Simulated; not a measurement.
# H_i (antibonding, by B) (0) in a 96-atom cell of B (R-3m), part 2 of 2

Aim: the structure, spin and electronic states of H_i (antibonding, by B) in B (R-3m) with charge 0. The model is a cell of 96 host atoms with 1 H put in.

Plane-wave PAW DFT, PBEsol, HSE06 and PBE0; relaxation and single points of a defect supercell.

So far. Step 4 (Levels and charges at this geometry): Under HSE06 at one point at (¼, ¼, ¼), the highest filled state is spin up, spread over 15 of 97 atoms, and the lowest empty one, 1.46 eV above it, is spin down, spread over 20 of 97 atoms.

In doubt: a hybrid run on one k-point (step 4), which bears on gaps, levels and energies.

## 4. Levels and charges at this geometry (continued)

Electrostatic potential energy in the bc plane at fractional x = 0.808, through the centre, with atoms of B and H within 0.45 Å of it. With pseudopotentials it is smooth inside the atoms' cores, unlike the true potential.

Ten even steps from '_' (-31 eV) to '@' (13 eV), each cell a mean:
```
::..++%%######%%@@@@@@@@%%**--..==%%%%##%%%%@@@@@@@@%%**
%%####%%##++++##%%@@@@@@@@@@%%####%%%%****##%%@@@@@@@@@@
@@@@@@@@%%##**##%%%%@@@@@@@@@@@@@@@@@@%%####%%%%@@@@@@@@
@@@@@@@@@@@@%%%%%%%%%%@@@@@@@@@@@@@@@@@@%%%%%%%%%%@@@@@@
@@@@@@@@@@@@@@@@@@%%%%%%@@@@@@@@@@@@@@@@@@@@@@%%%%%%@@@@
@@@@@@@@@@@@@@@@@@%%####%%%%@@@@@@@@@@@@@@@@@@%%####%%@@
%%%%%%@@@@@@@@@@@@@@##++**##%%%%%%@@@@@@@@@@@@@@##++**%%
##++--++%%@@@@@@@@@@%%##**####++--++%%@@@@@@@@@@%%##**##
##==____--%%@@@@@@@@@@%%%%%%##==____--##@@@@@@@@@@%%%%%%
##**::____++%%@@@@@@@@@@##**##**..____++%%@@@@@@@@%%##**
..==**==::++%%@@@@@@@@@@++....++**--::++%%@@@@@@@@%%++..
____++######%%@@@@@@@@@@##..____++######%%@@@@@@@@@@##..
::..==########%%@@@@@@@@%%**::..==##%%##%%%%@@@@@@@@%%**
%%**##%%##**++##%%@@@@@@@@@@##**##%%%%****##%%@@@@@@@@@@
@@@@@@@@%%##**##%%%%@@@@@@@@@@@@@@@@%%##**##%%%%@@@@@@@@
@@@@@@@@@@@@%%%%%%%%%%@@@@@@@@@@@@@@@@@@%%%%%%%%%%@@@@@@
@@@@@@@@@@@@@@@@@@%%%%%%@@@@@@@@@@@@@@@@@@@@@@%%%%%%@@@@
@@@@@@@@@@@@@@@@@@%%####%%@@@@@@@@@@@@@@@@@@@@%%####%%@@
%%%%%%@@@@@@@@@@@@@@%%****%%%%%%%%%%%%%%@@@@@@@@##****%%
##==--++%%@@@@@@@@@@@@####%%%%**==++****%%@@@@@@%%##**##
##--____--%%@@@@@@@@@@%%%%%%%%++..__==**%%@@@@@@@@%%%%%%
##**..____++%%@@@@@@@@@@##****##--__..**%%@@@@@@@@%%##++
..++**==--**%%@@@@@@@@@@++....==##++==**%%@@@@@@@@%%++__
__..**%%####%%@@@@@@@@@@##::____++%%%%%%%%@@@@@@@@@@**..
```
Columns run along b (10.1 Å; values clipped at the 3rd and 97th percentile), rows up along c (10.1 Å). Atoms in or near the plane, at fractional coordinates: B at (0.00, 0.01), B at (0.11, 0.11), B at (0.00, 0.51), B at (0.11, 0.61), B at (0.50, 0.01), B at (0.60, 0.10), B at (0.51, 0.50), B at (0.61, 0.61), H at (0.69, 0.19).

## 5. Single point on the relaxed structure, PBE0

PBE0 on the same structure is run to see how far the result rests on the functional; the sampling changes too, to a 2×2×2 shifted mesh, so differences hold both changes.

The sampling is now a 2×2×2 shifted mesh.

File q0_M1.hyb2/input.yaml:

```yaml
crystal:
  checkpoint: "../q0_M1.hrelax.run"
  host: checkpoint
basis:
  ecutwfc: 420
  xc_grid: 2
hamiltonian:
  xc: pbe0
  pseudopotentials: { kind: paw, paw: { folder: soft_1 } }
kpoints:
  mp_grid: { grid: [2, 2, 2], shift: [0.5, 0.5, 0.5] }
magnetization:
  spin_polarized: true
  initial_magnetization: 1
  spin_locking: { lock_magnetization: hard }
scf:
  occupations: { method: fixed }
  max_iter: 80
output:
  forces: true
  charged_corrections:
    epsilon: [10.4, 10.4, 7.74]
    static_epsilon: [10.58, 10.58, 7.78]
    defect_position: [0.808425, 0.544101, 0.249636]
  eigenvalues: true
checkpoint:
  read: "../q0_M1.hrelax.run"
  write: "../q0_M1.hyb2.run"
  compress: false
  write_wavefunctions: false
  write_every: 100000
```

Run with:

```sh
dft run input.yaml --threads 4 --pin off --max-ram 18841MiB --backend cpu --events-out ev --progress --plain --runs-dir out
```

Wall time 29 min (4 threads of Arm Neoverse V1, shared host); peak memory 11 GiB.

Under PBE0 at a 2×2×2 shifted mesh the largest force component on this structure is 0.27 eV/Å, so it isn't at rest in these settings. Filled and empty levels lie 2.17 eV apart.

The largest moments in the atoms' spheres: B79 0.10, B80 0.10, H97 0.08, B81 0.04, B35 0.02, B36 0.02 μB.

From the caveats of place-levels on the PBE0 run of this state at a 2×2×2 shifted mesh, each cut to its opening words:

- charge 0 (1 μB): its sublattices stand up to 0.0110 Å off the host's, which by the two runs' forces adds about -0.01 eV to its energy against the host's, and moves the band [...]
- charge 0 (1 μB): its displacements don't fall off away from the defect: farther atoms stand 0.019 Å off the host's places
- charge 0 (1 μB): flagged: stability check not made

## 6. Summary of results

* charge: 0
* total moment: 1.00 μB, locked in the input
* energy gained in the first finished relaxation of this state as set up: 3.76 eV, from the start as set up
* largest displacement from the places given at the start (HSE06): 1.16 Å, counted against the far atoms
* neighbours of H97 (HSE06): B 1.24, B 1.74, B 1.75, B 2.24, B 2.24, B 2.53, B 2.54 Å
* highest filled state at the first k-point: spin up, spread over 15 of 97 atoms
* lowest empty state at the first k-point: 1.46 eV above it, spin down, spread over 20 of 97 atoms
* largest moment in an atom's sphere: 0.10 μB on B79, 2.6 Å from the centre; 1 other comes within a tenth of that
* largest contact hyperfine coupling: 300 MHz (1H, H97)
* largest moment in an atom's sphere: 0.10 μB on B79, 2.6 Å from the centre; 1 other comes within a tenth of that

In words: At charge 0 the cell relaxes by 3.76 eV from its start (a figure that depends in part on that start) in its first finished relaxation; after the last one (HSE06) atoms stand up to 1.16 Å from the places given at the start; at the first k-point the highest filled state is spread over 15 of 97 atoms and the lowest empty one lies 1.46 eV above it. place-levels (PBE0) holds charge 0 at 1 μB. The energy fell by 3.764 eV from the randomly displaced start; against the sites as typed, H97 ends farthest off, by 1.25 Å, once the mean shift is taken out. H97 ends 1.25 Å from where it was put, so the defect's name tells the start alone. Under HSE06, first to last step the energy falls by 0.086 eV; the largest move, 0.44 Å, is that of H97. What this leaves open: the structures are those of HSE06; force components of up to 0.27 eV/Å remain in a run at the final settings.

[Logs are printed without paths, hosts, clocks, repeated set-up lines and the standing remarks that a program may print on its own settings, such as how far it seeks lower states.]

[Hosts, paths, dates, database ids (printed as entryN), source tags and the programs' standing remarks are cut or masked in the printed files.]

[A defect's name tells the site on which it was built; relaxed atoms can leave that site.]

[For some hosts the program warned that the k-mesh of the response run may be too coarse for force constants and the static dielectric constant; such warnings are not shown here.]
